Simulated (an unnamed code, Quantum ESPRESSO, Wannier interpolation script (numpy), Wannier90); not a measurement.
# MnPt3: cost and accuracy of the Hall conductivities, part 3 of 3

Aim: repeat the whole chain for MnPt3 with tighter settings, and see what each step buys.

unnamed code; PBE, plane waves, spinors with spin–orbit coupling; Wannier interpolation.

So far. Step 8 (Self-consistent run, the unnamed code): The run ends ferromagnetic, in the typed pattern. Step 8 (Self-consistent run, the unnamed code): Against the run before, the free energy moves by -35 meV an atom.

## 10. Sums over the zone

Level of this step: Wannier interpolation of PBE plane-wave DFT on spinors with spin-orbit coupling, norm-conserving fully relativistic potentials; rigid bands, intrinsic parts; majority spin along the axis (Wannier interpolation script (numpy)).

The script again builds its own model from the overlaps and sums it.

Input file berry.in:

```
seed = w
model = projections
fermi_energy = 21.70343
temperature = 300
threads = 8
electrons = 37
moments = 0.000 -0.000 3.509  -0.000 -0.000 0.143  0.000 -0.000 0.143  0.000 -0.000 0.141
meshes = 20 20 20  45 45 45  65 65 65
reduce_mesh = true
outer_window = 11.71 62.27
frozen_window = 11.71 25.70
subspace_iterations = 15
spread_steps = 150
start = atomic
broadening = 0.1
plane = -0.5 -0.0 -0.5  1 0 0  0 0 1
plane_points = 61
node_window = 0.2
node_mesh = 10
tight_binding_limit = true
bands_file = bands.tsv
path = 0 0 0  0 0.5 0  0.5 0.5 0  0 0 0  0.5 0.5 0.5  0 0.5 0
check_window = 1.5
```

Launch:

```sh
> python berry.py berry.in
```

The log of the run:

```text
Wannier interpolation of Berry-phase quantities

 bands 176, functions 72, k-points 125 (5 5 5), neighbours 6
 states in the outer window: 129 to 143; frozen: 44 to 48
 subspace: Omega_I = 57.9605 A^2 after 15 iterations; least singular value of the projections 6.06e-02; spread descent 21 steps; share on the trial orbitals 0.9901
 total spread 93.8734 A^2
   n      centre (A)                     spread (A^2)
   1    0.0000    0.0000    0.0000     1.5954
   2    0.0000    0.0000    0.0000     1.6597
   3    0.0000    0.0000    0.0000     1.9237
   4    0.0000    0.0000    0.0000     2.0477
   5    0.0000    0.0000    0.0000     1.9224
   6    0.0000    0.0000    0.0000     2.0472
[...]
sums are averaged over 16 operations of the point group (8 with time reversal)
 Fermi level of the model for 37 electrons at 300 K: 21.6712 eV (-32 meV from the typed one)

 bands on the path within 1.5 eV of the Fermi level: miss against the run's own, r.m.s. 1.9 meV, largest 14 meV (1762 levels)
 model ready after 115 s

 anomalous Hall conductivity at the Fermi level (S/cm)
   mesh            T = 0: yz          zx          xy    |  T: yz          zx          xy       seconds   points summed
   20   20   20          0.0         0.0     -1307.7  |         0.0         0.0     -1405.5      32.7      8000
   45   45   45          0.0         0.0     -1342.4  |         0.0         0.0     -1324.8      41.4      9375
   65   65   65          0.0         0.0     -1282.8  |         0.0         0.0     -1376.3     101.4     24500
 mesh 20 20 20: spin Hall z:xy x:yz y:zx     824.1    -166.9     406.4; orbital    1739.1    1200.2    1584.8; Nernst   0.000   0.000  -3.270
 mesh 45 45 45: spin Hall z:xy x:yz y:zx     830.4    -236.2     450.5; orbital    1762.2    1095.9    1586.6; Nernst   0.000   0.000  -3.587
 mesh 65 65 65: spin Hall z:xy x:yz y:zx     821.3    -223.4     443.0; orbital    1780.4    1132.1    1558.8; Nernst   0.000   0.000  -3.907
 without the off-diagonal position elements, mesh 45 45 45, at T:         0.0         0.0     -1311.5
 largest part removed by the averaging on the shifted mesh 20 20 20 (noise of model and mesh): ahc 12, shc 43, ohc 108

 at the Fermi level, T = 300 K: states below 37.000, density of states 3.322 /eV a cell
 anomalous Nernst conductivity yz zx xy (A/(m K)):     0.000     0.000    -3.907
 plasma energies xx yy zz (eV):    5.137    5.137    5.215
 spin moment of the model (muB):    0.000    0.000    4.215
 orbital moment about the atoms (muB):   0.0000   0.0000   0.0377
 spin Hall conductivity ((hbar/e) S/cm); rows current, columns field
   x         0.0        0.0        0.0
             0.0        0.0     -223.4
             0.0     -443.0        0.0
   y         0.0        0.0      223.4
             0.0        0.0        0.0
           443.0        0.0        0.0
   z         0.0      821.3        0.0
          -821.3        0.0        0.0
             0.0        0.0        0.0
 orbital (atom-centred) Hall conductivity ((hbar/e) S/cm); rows current, columns field
   x         0.0        0.0        0.0
             0.0        0.0     1132.1
             0.0    -1558.8        0.0
   y         0.0        0.0    -1132.1
             0.0        0.0        0.0
          1558.8        0.0        0.0
   z         0.0     1780.4        0.0
         -1780.4        0.0        0.0
             0.0        0.0        0.0
[...]
curvature map on 61 x 61 points: largest |Omega| x y z (A^2)      382.4        0.0      887.4

 touching points of neighbouring bands within 0.2 eV: 40 found (77 s; the search isn't exhaustive)
    k (fractional)              lower band  E-EF (eV)  Chern number
   0.0235   0.0235   0.2176       35      -0.090       +1
  -0.4903  -0.4813   0.5000       38       0.010 line or unresolved
  -0.0038  -0.0082   0.0000       30       0.190 line or unresolved
  -0.5000  -0.0788  -0.2030       38      -0.183       -1
  -0.0788  -0.5000  -0.2030       38      -0.183       -1
   0.0108   0.0000  -0.1856       34      -0.017 line or unresolved
   0.0000   0.0000   0.0382       31       0.174 line or unresolved
   0.4989   0.4456   0.5000       36      -0.130 line or unresolved
   0.4456   0.4989   0.5000       36      -0.130 line or unresolved
   0.4198  -0.5000  -0.5000       37       0.012 line or unresolved
  -0.5000   0.4198  -0.5000       37       0.012 line or unresolved
  -0.3493  -0.3493   0.4864       37       0.014       -1
   0.2276   0.0242   0.0000       36      -0.083 line or unresolved
   0.0242   0.2276   0.0000       36      -0.083 line or unresolved
   0.0000  -0.1231  -0.0607       32      -0.124       +1
  -0.1231   0.0000  -0.0607       32      -0.124       +1
   0.5000   0.5000  -0.3984       37       0.096       -1
   0.0000   0.1231  -0.0607       32      -0.124       +1
   0.1231   0.0000  -0.0607       32      -0.124       +1
   0.3493   0.3493  -0.4864       37       0.014       +1
   0.0000   0.1999  -0.0458       35      -0.017       -1
   0.1999   0.0000  -0.0458       35      -0.017       -1
   0.1180   0.0301   0.0000       33       0.128 line or unresolved
   0.0301   0.1180   0.0000       33       0.128 line or unresolved
   0.5000  -0.3762   0.3552       37       0.071       -1
  -0.3762   0.5000   0.3552       37       0.071       -1
   0.3493   0.3493   0.4864       37       0.014       -1
   0.3493  -0.3493   0.4864       37       0.014       -1
  -0.3493   0.3493   0.4864       37       0.014       -1
  -0.5000  -0.5000   0.3984       37       0.096       +1
  -0.3493  -0.3493  -0.4864       37       0.014       +1
   0.0000  -0.1999   0.0458       35      -0.017       +1
  -0.1999   0.0000   0.0458       35      -0.017       +1
   0.3348   0.1834   0.0000       37      -0.065 line or unresolved
   0.1834   0.3348   0.0000       37      -0.065 line or unresolved
   0.3762  -0.5000  -0.3552       37       0.071       +1
  -0.5000   0.3762  -0.3552       37       0.071       +1
   0.5000   0.0788  -0.2030       38      -0.183       -1
   0.0788   0.5000  -0.2030       38      -0.183       -1
   0.3762   0.5000   0.3552       37       0.071       -1

 done after 460 s
```

Run time: 7.7 min. Hardware: 8 threads of Arm Neoverse N1, shared host; peak memory 2 GiB.

Counting electrons on the dense mesh moves the Fermi energy by -32 meV from the typed one; the mesh and smearing of the self-consistent run and the miss of the model all enter. All sums of the script use the moved value.

The model follows the run's bands within 1.5 eV of the Fermi energy to 1.9 meV r.m.s. and 14 meV at worst, inside the 50 and 400 meV that were set as limits.

On the meshes from coarse to fine the Hall conductivity along the spin axis at 300 K reads -1405, -1325 and -1376 S/cm. The last step changes it by about 4 %.

On the meshes from coarse to fine the spin Hall component z:xy at 300 K reads 824, 830 and 821 (hbar/e) S/cm. The last step changes it by about 1 %, so at the Fermi energy the sum has settled for this model.

## 11. Trends

```csv
run,Hall conductivity along the spin axis (S/cm),spin Hall conductivity ((hbar/e) S/cm),"miss along the path near the Fermi energy, r.m.s. (eV)"
"910 eV, SCF 5×5×5, Wannier 3×3×3",-1362,785,0.0347
"1040 eV, SCF 6×6×6, Wannier 4×4×4",-1374,811,0.00519
"1310 eV, SCF 7×7×7, Wannier 5×5×5",-1376,821,0.00193
```

The runs together. Table of anomalous Hall conductivity by shift of the Fermi energy, zero at the neutral filling:

```csv
shift of the Fermi energy (eV),"910 eV, SCF 5×5×5, Wannier 3×3×3 (S/cm)","1040 eV, SCF 6×6×6, Wannier 4×4×4 (S/cm)","1310 eV, SCF 7×7×7, Wannier 5×5×5 (S/cm)"
-1.50,1279,1279,1153
-1.35,464,494,602
-1.20,11,233,270
-1.05,-519,-602,-626
-0.95,-808,-845,-958
-0.80,-1092,-1045,-1085
-0.65,-761,-1008,-1042
-0.50,-1718,-1895,-1845
-0.35,-1705,-2222,-2220
-0.20,-2025,-2106,-2292
-0.05,-1589,-1578,-1664
0.00,-1362,-1374,-1376
0.05,-1177,-1250,-1122
0.20,-660,-735,-536
0.35,-586,-748,-716
0.50,-407,-430,-375
0.65,-273,-267,-265
0.80,-374,-343,-338
0.95,-371,-345,-366
1.05,-291,-287,-306
1.20,-239,-233,-254
1.35,264,176,50.6
1.50,235,182,129
```

## 12. Summary of results

```yaml
hall_conductivity_along_the_spin_axis_910_ev_scf_5x5x5_wannier_3x3x3: -1362 S/cm
hall_conductivity_along_the_spin_axis_1040_ev_scf_6x6x6_wannier_4x4x4: -1374 S/cm
hall_conductivity_along_the_spin_axis_1310_ev_scf_7x7x7_wannier_5x5x5: -1376 S/cm
```

In words: From the first to the last of the runs compared the Hall conductivity along the spin axis goes from -1362 to -1376 S/cm; the last two runs differ by about 2, less than the last mesh step of their own sums (52), so at the Fermi energy no effect of these settings is shown. The spin Hall value goes 785 → 811 → 821. The net moment goes 4.13 → 4.13 → 4.21 μB, and the miss along the path 35 → 5.2 → 1.9 meV. Only the intrinsic part is computed; wherever there are carriers, scattering adds side-jump and skew parts of either sign. The typed magnetic state was kept; it was not shown to be the lowest, and a real sample may order otherwise.

[Logs and program files are shortened in this print: banners, set-up blocks, solver, clock and traceback lines can be left out without a mark of their own.]

[Logs are printed without paths, hosts, clocks, repeated set-up lines and the standing remarks that a program may print on its own settings, such as how far it seeks lower states.]

[Hosts, paths, dates, database ids (printed as entryN), source tags and the programs' standing remarks are cut or masked in the printed files.]

[Where a cell is said to come from a database of computed structures, the database is the Materials Project.]

[Lattice constants of own cells that a recipe calls measured were typed without a cited source.]

[This study's Quantum ESPRESSO runs used version 7.5.]
